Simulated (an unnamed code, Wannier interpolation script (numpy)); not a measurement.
# BeCo: cost and accuracy of the Hall conductivities, part 3 of 3

Cheaper and tighter settings are run for BeCo. Which results move, and what do they cost?

unnamed code; PBE, plane waves, spinors with spin–orbit coupling; Wannier interpolation.

So far. Step 8 (SCF on spinors, the unnamed code): The largest moment ends at 0.49 μB, far under the largest typed one. Step 8 (SCF on spinors, the unnamed code): Against the run before, the free energy moves by -67 meV an atom.

### 10. Berry-phase sums

Level of this step: Wannier interpolation of PBE plane-wave DFT on spinors with spin-orbit coupling, norm-conserving fully relativistic potentials; rigid bands, intrinsic parts; majority spin along the axis (Wannier interpolation script (numpy)).

The script again builds its own model from the overlaps and sums it.

File berry.in:

```
seed = w
model = projections
fermi_energy = 15.06043
temperature = 200
threads = 2
electrons = 11
moments = 0.000 0.000 0.014  0.000 0.000 0.494
meshes = 21 21 21  49 49 49  70 70 70
reduce_mesh = true
outer_window = 5.33 62.57
frozen_window = 5.33 19.06
subspace_iterations = 15
spread_steps = 150
start = atomic
broadening = 0.1
plane = -0.5 -0.5 -0.0  1 0 0  0 1 0
plane_points = 61
node_window = 0.2
node_mesh = 14
tight_binding_limit = true
bands_file = bands.tsv
path = 0 0 0  0 0.5 0  0.5 0.5 0  0 0 0  0.5 0.5 0.5  0 0.5 0
check_window = 1.5
```

Launch:

```console
python berry.py berry.in
```

Output:

```text
Wannier interpolation of Berry-phase quantities

 bands 64, functions 26, k-points 343 (7 7 7), neighbours 6
 states in the outer window: 44 to 53; frozen: 12 to 14
 subspace: Omega_I = 14.5408 A^2 after 15 iterations; least singular value of the projections 9.60e-02; spread descent 24 steps; share on the trial orbitals 0.9945
 total spread 23.7416 A^2
   n      centre (A)                     spread (A^2)
   1    0.0000    0.0000    0.0000     1.0097
   2    0.0000    0.0000    0.0000     1.0119
   3    0.0000    0.0000    0.0000     0.8746
   4    0.0000    0.0000    0.0000     0.8775
   5    0.0000    0.0000    0.0000     0.8746
   6    0.0000    0.0000    0.0000     0.8775
[...]
sums are averaged over 16 operations of the point group (8 with time reversal)
 Fermi level of the model for 11 electrons at 200 K: 15.0604 eV (-0 meV from the typed one)

 bands on the path within 1.5 eV of the Fermi level: miss against the run's own, r.m.s. 4.0 meV, largest 28 meV (946 levels)
 model ready after 19 s

 anomalous Hall conductivity at the Fermi level (S/cm)
   mesh            T = 0: yz          zx          xy    |  T: yz          zx          xy       seconds   points summed
   21   21   21          0.0         0.0       197.3  |         0.0         0.0       203.9       6.4      9261
   49   49   49          0.0         0.0       256.6  |         0.0         0.0       208.5       9.1     13720
   70   70   70          0.0         0.0       218.2  |         0.0         0.0       267.0      28.1     43218
 mesh 21 21 21: spin Hall z:xy x:yz y:zx     139.2     430.5     288.4; orbital    1009.0     988.5     994.5; Nernst   0.000   0.000   0.401
 mesh 49 49 49: spin Hall z:xy x:yz y:zx     119.9     209.9     118.9; orbital     968.0     929.4     952.2; Nernst   0.000   0.000   0.894
 mesh 70 70 70: spin Hall z:xy x:yz y:zx     129.3     303.7     174.9; orbital     966.4     932.9     942.2; Nernst   0.000   0.000   0.157
 without the off-diagonal position elements, mesh 49 49 49, at T:         0.0         0.0       209.6
 largest part removed by the averaging on the shifted mesh 21 21 21 (noise of model and mesh): ahc 10, shc 71, ohc 65

 at the Fermi level, T = 200 K: states below 11.000, density of states 1.862 /eV a cell
 anomalous Nernst conductivity yz zx xy (A/(m K)):     0.000     0.000     0.157
 plasma energies xx yy zz (eV):    6.745    6.745    6.769
 spin moment of the model (muB):    0.000    0.000    0.453
 orbital moment about the atoms (muB):   0.0000   0.0000   0.0409
 spin Hall conductivity ((hbar/e) S/cm); rows current, columns field
   x         0.0        0.0        0.0
             0.0        0.0      303.7
             0.0     -174.9        0.0
   y         0.0        0.0     -303.7
             0.0        0.0        0.0
           174.9        0.0        0.0
   z         0.0      129.3        0.0
          -129.3        0.0        0.0
             0.0        0.0        0.0
 orbital (atom-centred) Hall conductivity ((hbar/e) S/cm); rows current, columns field
   x         0.0        0.0        0.0
             0.0        0.0      932.9
             0.0     -942.2        0.0
   y         0.0        0.0     -932.9
             0.0        0.0        0.0
           942.2        0.0        0.0
   z         0.0      966.4        0.0
          -966.4        0.0        0.0
             0.0        0.0        0.0
[...]
curvature map on 61 x 61 points: largest |Omega| x y z (A^2)        0.0        0.0        9.8

 touching points of neighbouring bands within 0.2 eV: 23 found (14 s; the search isn't exhaustive)
    k (fractional)              lower band  E-EF (eV)  Chern number
   0.1650   0.0252   0.0000       10      -0.122 line or unresolved
   0.0252   0.1650   0.0000       10      -0.122 line or unresolved
   0.0257  -0.1313   0.0000       10      -0.005 line or unresolved
  -0.1313   0.0257   0.0000       10      -0.005 line or unresolved
  -0.0597  -0.0487   0.0000       10       0.156 line or unresolved
   0.0620   0.4911  -0.5000       11      -0.130 line or unresolved
   0.4911   0.0620  -0.5000       11      -0.130 line or unresolved
  -0.3290  -0.3654  -0.5000        8      -0.179 line or unresolved
  -0.3654  -0.3290  -0.5000        8      -0.179 line or unresolved
  -0.4117   0.3587   0.5000        8       0.133 line or unresolved
   0.3587  -0.4117   0.5000        8       0.133 line or unresolved
  -0.4132  -0.3594  -0.5000        8       0.141 line or unresolved
  -0.3594  -0.4132  -0.5000        8       0.141 line or unresolved
  -0.1260  -0.1992  -0.5000       11      -0.140 line or unresolved
  -0.1992  -0.1260  -0.5000       11      -0.140 line or unresolved
   0.0504   0.0576   0.0000       10       0.157 line or unresolved
   0.3986  -0.3520   0.5000        8       0.060 line or unresolved
  -0.3520   0.3986   0.5000        8       0.060 line or unresolved
   0.1856  -0.1368  -0.5000       11      -0.132 line or unresolved
  -0.1368   0.1856  -0.5000       11      -0.132 line or unresolved
   0.1538   0.1666  -0.5000       11      -0.125 line or unresolved
  -0.1771   0.1441  -0.5000       11      -0.128 line or unresolved
   0.1441  -0.1771  -0.5000       11      -0.128 line or unresolved

 done after 90 s
```

Wall time 90 s (2 threads of Arm Neoverse V1, shared host); peak memory 0.69 GiB.

The model follows the run's bands within 1.5 eV of the Fermi energy to 4.0 meV r.m.s. and 28 meV at worst, inside the 50 and 400 meV that were set as limits.

On the meshes from coarse to fine the Hall conductivity along the spin axis at 200 K reads 204, 208 and 267 S/cm. The last step changes it by about 22 %, so the sum is not converged.

On the meshes from coarse to fine the spin Hall component z:xy at 200 K reads 139, 120 and 129 (hbar/e) S/cm. The last step changes it by about 7 %.

### 11. Side by side

```csv
run,Hall conductivity along the spin axis (S/cm),spin Hall conductivity ((hbar/e) S/cm),"miss along the path near the Fermi energy, r.m.s. (eV)",core-minutes
"910 eV, SCF 7×7×7, Wannier 4×4×4",210,133,0.0308,4.8
"1040 eV, SCF 8×8×8, Wannier 5×5×5",273,131,0.0144,6.9
"1310 eV, SCF 10×10×10, Wannier 7×7×7",267,129,0.00396,13
```

The runs together. The anomalous Hall conductivity by shift of the Fermi energy, zero at the neutral filling:

```csv
shift of the Fermi energy (eV),"910 eV, SCF 7×7×7, Wannier 4×4×4 (S/cm)","1040 eV, SCF 8×8×8, Wannier 5×5×5 (S/cm)","1310 eV, SCF 10×10×10, Wannier 7×7×7 (S/cm)"
-1.50,-744,-445,-396
-1.35,-316,59.6,377
-1.20,498,639,627
-1.05,588,72.5,-106
-0.95,-88.6,-779,-533
-0.80,-536,-993,-936
-0.65,-1403,-1320,-1501
-0.50,-1097,-819,-792
-0.35,-535,-165,-177
-0.20,142,-39.6,-36.3
-0.05,229,224,206
0.00,210,273,267
0.05,223,241,220
0.20,137,114,132
0.35,-14.5,-23.6,-80.5
0.50,-197,-34.6,16.7
0.65,-39.3,9.6,55.9
0.80,-88.1,-38,0.6
0.95,66.6,97.5,101
1.05,51.3,54.9,52.4
1.20,24.1,28.2,22.1
1.35,11.4,7.4,18.4
1.50,25.6,-11.6,-7.5
```

### 12. What came out

```json
{"Hall conductivity along the spin axis, 910 eV, SCF 7×7×7, Wannier 4×4×4": "210 S/cm, in doubt", "Hall conductivity along the spin axis, 1040 eV, SCF 8×8×8, Wannier 5×5×5": "273 S/cm, in doubt", "Hall conductivity along the spin axis, 1310 eV, SCF 10×10×10, Wannier 7×7×7": "267 S/cm, in doubt"}
```

What this shows: From the first to the last of the runs compared the Hall conductivity along the spin axis goes from 210 to 267 S/cm, at 2.6 times the cost; the last two runs differ by about 6, less than the last mesh step of their own sums (59), so at the Fermi energy no effect of these settings is shown. In doubt for 910 eV, SCF 7×7×7, Wannier 4×4×4: the Hall value (not converged in the mesh). In doubt for 1040 eV, SCF 8×8×8, Wannier 5×5×5: the Hall value (not converged in the mesh) and the spin Hall value (not converged in the mesh; on the coarsest mesh the averaging over the point group removed a part that isn't small against it). In doubt for 1310 eV, SCF 10×10×10, Wannier 7×7×7: the Hall value (not converged in the mesh). The spin Hall value goes 133 → 131? → 129 (? marks a value in doubt). The net moment goes 0.32 → 0.43 → 0.48 μB, and the miss along the path 31 → 14 → 4.0 meV. Only the intrinsic part is computed; wherever there are carriers, scattering adds side-jump and skew parts of either sign. The moments ended far under the typed ones, so the state and its Hall response may hang strongly on the settings.

[Logs and program files are shortened in this print: banners, set-up blocks, solver, clock and traceback lines can be left out without a mark of their own.]

[Logs are printed without paths, hosts, clocks, repeated set-up lines and the standing remarks that a program may print on its own settings, such as how far it seeks lower states.]

[Hosts, paths, dates, database ids (printed as entryN), source tags and the programs' standing remarks are cut or masked in the printed files.]

[Where a cell is said to come from a database of computed structures, the database is the Materials Project.]

[Lattice constants of own cells that a recipe calls measured were typed without a cited source.]
